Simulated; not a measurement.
# ZnS (F-43m): Hf_Zn, q = 0, part 2 of 2

One charge state (0) of a substitutional impurity in ZnS (F-43m), run in a cell of 54 host atoms with 1 Zn taken out and 1 Hf put in.

Plane-wave PAW DFT, r2SCAN; relaxation and single points of a defect supercell.

So far: The starting structure; Relaxing the atoms, r2SCAN.

**3. Levels and charges at this geometry**

Level of this step: plane-wave PAW DFT, r2SCAN; single point of a neutral defect supercell on the structure relaxed with r2SCAN; PAW set soft_1.

The relaxed structure is kept and the sampling changed to a 2×2×2 shifted mesh. This run also reports how far each state near the gap is spread.

The sampling is now a 2×2×2 shifted mesh.

The input, q0.point/input.yaml:

```yaml
crystal:
  checkpoint: "../q0.relax.run"
  host: checkpoint
basis:
  ecutwfc: 500
  xc_grid: 2
hamiltonian:
  xc: r2scan
  pseudopotentials: { kind: paw, paw: { folder: soft_1 } }
kpoints:
  mp_grid: { grid: [2, 2, 2], shift: [0.5, 0.5, 0.5] }
scf:
  occupations: { method: fermi_dirac, width: 0.01 }
  max_iter: 80
output:
  forces: true
  eigenvalues: true
  charged_corrections:
    epsilon: 6.09
    static_epsilon: 9.21
    defect_position: [0.666667, 0.333333, 0.666667]
  eigenstates: { localisation: true }
  populations: true
  band_densities: [{ bands: [v1, v1] }, { bands: [c1, c1] }]
  write_density: true
  write_potential: true
  volumetric_format: npy
checkpoint:
  read: "../q0.relax.run"
  write: "../q0.point.run"
  compress: false
  write_wavefunctions: false
  write_every: 100000
```

Started as:

```bash
dft run input.yaml --threads 4 --pin off --max-ram 15073MiB --backend cpu --events-out ev --progress --plain --runs-dir out
```

Numbers of over 12 decimals in the logs are rounded to 6 here.

Log:

```text
[...]
crystal.checkpoint: the structure is that of <dir>, a `relax` run, at its step 8: its result, under r2scan at a charge of 0 e; 54 atoms read, 0 with a starting moment; crystal.structure_sha256 for this input is
[...]
Crystal: 54 atoms, lattice volume = 1057.178 Å³
Basis set: ecut = 500 eV, 26813 PW (Γ), exchange–correlation on 180×180×180 points (8 copies of the dense FFT grid, shifted against one another)
Bands: 304, of which v1, the nominal top of the filled ones, is band 250 counted from 1 (249 counted from 0)
Symmetry: 1 space group operations
[...]
k-points: 4 of 8 (time reversal used)
[...]
Stability of the state it starts from, as read at its close in the unpolarized treatment: not read negative (Ritz values of 1 − χ₀K, real part plus size of imaginary part, from 0.98 to 1.2, by its mixing steps under no symmetry)
[...]
SCF iter  19: F=-126708.851347 eV  HF=-126708.851347 eV  |F-HF|=5.11e-8  |Δ(HF+E_count)|=   3.70e-9  Δρ=1.75e-6  dr2=7.97e-8  dr2_τ=2.88e-10  ethr=2.00e-11  ⟨swp⟩=19.5  Hψ=11610  notcnv=0
SCF 1 converged in 19 iterations: F = -126708.851347 eV  dr2 = 7.97e-8
[...]
SCF converged after 19 iterations
Free energy (F): -126708.851347 eV
[...]
Internal energy: -126708.841801 eV  (E = F + TS)
E sigma→0 (E₀):  -126708.846574 eV
Entropy (-TS):   -0.009546 eV (-0.177 meV/atom)
Fermi energy:    8.938428 eV
[...]
--- Forces (eV/Å), atoms counted from 1 ---
  atom   1  Zn     0.03866303     0.04810070     0.03898300
  atom   2  S     -0.02044149     0.05708561    -0.01857996
  [... 6 atoms left out ...]
  atom   9  Zn    -0.04262989     0.08033287     0.07396395
  [... 1 atom left out ...]
  atom  11  Zn     0.03172944    -0.00218599     0.05061281
  [... 10 atoms left out ...]
  atom  22  S     -0.01371589     0.04733625    -0.01523139
  [... 1 atom left out ...]
  atom  24  S      0.10597446    -0.11161533     0.03963671
  atom  25  Zn     0.07474261     0.07999690    -0.04348624
  [... 2 atoms left out ...]
  atom  28  S      0.04630995    -0.00251938     0.04673823
  [... 8 atoms left out ...]
  atom  37  Zn    -0.01500784    -0.00362616    -0.03960071
  [... 2 atoms left out ...]
  atom  40  S      0.03512257    -0.11221962     0.11259336
  [... 2 atoms left out ...]
  atom  43  Zn     0.04928253    -0.00193816     0.03216414
  [... 3 atoms left out ...]
  atom  47  Hf    -0.22307636     0.27646773    -0.23421700
  [... 7 atoms left out ...]
  max |Σ_I F_I| component: 2.92e-4 eV/Å
--- Band table (eV) ---
[...]
[... further k-points left out ...]
--- Löwdin populations: 54 sites ---
  site symbol       q [e]
     0     Zn     10.6790
     1      S      7.1305
  [... 6 atoms left out ...]
     8     Zn     10.6894
  [... 1 atom left out ...]
    10     Zn     10.6831
  [... 10 atoms left out ...]
    21      S      6.8594
  [... 1 atom left out ...]
    23      S      6.8766
    24     Zn     10.6895
  [... 2 atoms left out ...]
    27      S      6.8406
  [... 8 atoms left out ...]
    36     Zn     10.6845
  [... 2 atoms left out ...]
    39      S      6.8765
  [... 2 atoms left out ...]
    42     Zn     10.6830
  [... 3 atoms left out ...]
    46     Hf     25.5811
  [... 7 atoms left out ...]
  spilling = 0.010414 (of n_electrons = 500.000000)
--- Band densities, each state counted as filled ---
  window                                       electrons  max residual (eV)  cut levels
  bands: [v1, v1]                               2.000000             4.5e-9           0
  bands: [c1, c1]                               2.000000             5.8e-5           0
```

Elapsed: 3.2 min, on 4 threads of Intel Xeon 6975P-C (Granite Rapids), shared host; peak memory 7.4 GiB; 11 min of CPU time.

Under r2SCAN at a 2×2×2 shifted mesh the largest force component on this structure is 0.28 eV/Å, so it isn't at rest in these settings.

From eigenstates.tsv, first k-point; energies on the run's zero. The participation number counts the atoms that a state is spread over, of 54; bands count from 0.

```tsv
spin	band	energy (eV)	occupation	participation	largest share on	share
both	245	5.312	2.00	41.4	S54	0.05
both	246	5.329	2.00	39.1	S2	0.06
both	247	5.715	2.00	37.5	S8	0.04
both	248	5.721	2.00	38.8	S18	0.04
both	249	8.634	2.00	5.8	Hf47	0.40
both	250	8.931	1.35	18.7	Hf47	0.19
both	251	9.069	0.00	3.7	Hf47	0.50
both	252	9.255	0.00	8.6	Hf47	0.31
both	253	9.419	0.00	13.6	Hf47	0.24
both	254	9.672	0.00	10.4	Hf47	0.28
both	255	9.800	0.00	48.4	Hf47	0.04
```

Löwdin populations of the atoms near the centre, and their excess over far atoms of the same element, which can also hold differences between inequivalent host sites (the log counts sites from 0):

```tsv
atom	distance from the centre (Å)	electrons	excess
Hf47	0.43	25.581	-
S40	2.24	6.876	-0.256
S24	2.24	6.877	-0.255
S22	2.58	6.859	-0.273
S28	2.69	6.841	-0.291
Zn9	3.73	10.689	0.009
Zn25	3.74	10.689	0.009
Zn11	3.79	10.683	0.003
```

Valence density in the ac plane at fractional y = 0.333, through the centre, with atoms of Zn and Hf within 0.45 Å of it. It is the smooth field of the valence electrons, not physical close to the nuclei.

Ten steps, logarithmic in the rise over the least value, from '_' (0 e/Å³) to '@' (31 e/Å³), each cell a mean:
```
%%##--............::**%%##--............==%%%%++::..........::++
::--::....::::::....::----::....::::::....::==--......::::::....
________....::::::..............::::::::........__....::::::::..
__________....::::....__________..::::::....__________..::::::..
______________........____________....::....____________........
..____________..::::..____________..........______________..::..
==::__________..--****--..________..::====--..____________::==**
@@**::________..--%%@@##--..______..--**%%##++::________..::++@@
%%**--..........::==####==..........::++%%@@##--............::**
::--::....::::::::..::::::......::::::::==**++--::..::::::::....
________..::::::::....______....::::::::....::::......::::::....
__________....::::....________....::::::..__________....::::....
______________........____________........______________........
..____________........______________........______________..::::
++::__________..::==++--..__________..::----::____________::==**
@@**::________..::**@@%%==..________..--**@@##--..________..++@@
##**--............--##%%++::..........::++@@@@++::..........::++
::::......::::::::..::----::....::::::....--++==::....::::::....
________....::::::........__....::::::::..............::::::::..
__________....::::....__________..::::::....__________..::::::..
______________........____________........______________........
..______________......______________........______________......
++::____________::--++--..__________..::==++::..__________..==**
@@**::..________::++%%@@++..________..--##@@##--..________..==%%
```
Columns run along a (11.4 Å), rows up along c (11.4 Å). Atoms in or near the plane, at fractional coordinates: Zn at (0.00, 0.00), Zn at (0.00, 0.34), Zn at (0.00, 0.67), Zn at (0.34, 0.00), Zn at (0.33, 0.33), Zn at (0.32, 0.67), Zn at (0.67, 0.00), Zn at (0.67, 0.32), Hf at (0.64, 0.64).

Electrostatic potential energy in the ac plane at fractional y = 0.333, through the centre, with atoms of Zn and Hf within 0.45 Å of it. With pseudopotentials it is smooth inside the atoms' cores, unlike the true potential.

Values in eV, 13 rows by 16 columns, each cell a mean:
```
-37 -11   5   2  -2 -35 -30   4   4   2 -27 -38  -1   4   3 -11
  7   7   7  -4   0   6   4   7   0  -6   5   4   7   4  -5   4
  9  10  10   7   3   8  10  10   8   3   6  10  10  10   6   5
-18   7  10   2 -33 -28   4   9   4 -13 -15   2   9   9  -2 -35
-48  -7   7   5 -20 -48 -16   7   4 -14 -23 -19   3   5   3 -30
 -2   3   4  -8   1   1   2   5  -5  -2  -9 -11   3  -1  -5   4
 10  10  10   4   3   9  10  10   4   1   7   7   9   9   4   6
 -5   9  10   7 -11  -8   8  10   9   1  -7   5  10  10   0 -21
-48  -3   9   7 -26 -54 -17   8   8  -6 -50 -35   4   9   2 -41
-14  -1   4  -3   1 -17 -13   5  -2   0 -14 -30  -2   2  -2   0
  9  10   9  -1   1   8   9   9   2  -3   7   8   8   7  -2   4
  6  10  10   8   2   4  10  10   9   3   1   8  10  10   5  -2
-38   1  10   8 -22 -45 -11   9   9 -10 -46 -22   7  10   1 -42
```
Columns run along a (11.4 Å; values clipped at the 3rd and 97th percentile), rows up along c (11.4 Å). Atoms in or near the plane, at fractional coordinates: Zn at (0.00, 0.00), Zn at (0.00, 0.34), Zn at (0.00, 0.67), Zn at (0.34, 0.00), Zn at (0.33, 0.33), Zn at (0.32, 0.67), Zn at (0.67, 0.00), Zn at (0.67, 0.32), Hf at (0.64, 0.64).

**4. Summary of results**

- charge: 0
- total moment: none, the run has no spin polarisation
- energy over the lowest state of this charge, uncorrected: 0.65 eV
- energy gained in the first finished relaxation of this state as set up: 0.98 eV, from the randomly displaced start
- largest displacement from the ideal sites: 0.43 Å
- neighbours of Hf47: S 2.39, S 2.42, S 2.52, S 2.52, Zn 3.57, Zn 3.57 Å
- move of Hf47 off its site: 0.43 Å
- states at the filling edge: filled in part

At charge 0 the cell relaxes by 0.98 eV from its start (a figure that depends in part on that start) in its first finished relaxation; after the last one (r2SCAN) atoms stand up to 0.43 Å from the ideal sites. place-levels (r2SCAN) holds charge 0 at 2 μB (lowest) and 0 μB (0.65 eV over the lowest), and puts (+1/0) at 2.59 eV and (0/−1) at 2.70 eV (with band filling) above the valence top, with a gap of 2.70 eV. Another run of this charge, with another spin or start, lies 0.65 eV lower under r2SCAN at a 2×2×2 shifted mesh, so this is not the ground state. The energy fell by 0.981 eV from the randomly displaced start; against the sites as typed, Hf47 ends farthest off, by 0.43 Å, once the mean shift is taken out. Under r2SCAN at a 2×2×2 shifted mesh, some levels at the filling edge are filled in part, under a smearing of 0.01 eV. What this leaves open: r2SCAN makes the gap too small and tends to spread out bound carriers; spin–orbit coupling, which can matter with heavy atoms, is left out; force components of up to 0.28 eV/Å remain in a run at the final settings.

[Logs are printed without paths, hosts, clocks, repeated set-up lines and the standing remarks that a program may print on its own settings, such as how far it seeks lower states.]

[Hosts, paths, dates, database ids (printed as entryN), source tags and the programs' standing remarks are cut or masked in the printed files.]

[A defect's name tells the site on which it was built; relaxed atoms can leave that site.]

[For some hosts the program warned that the k-mesh of the response run may be too coarse for force constants and the static dielectric constant; such warnings are not shown here.]
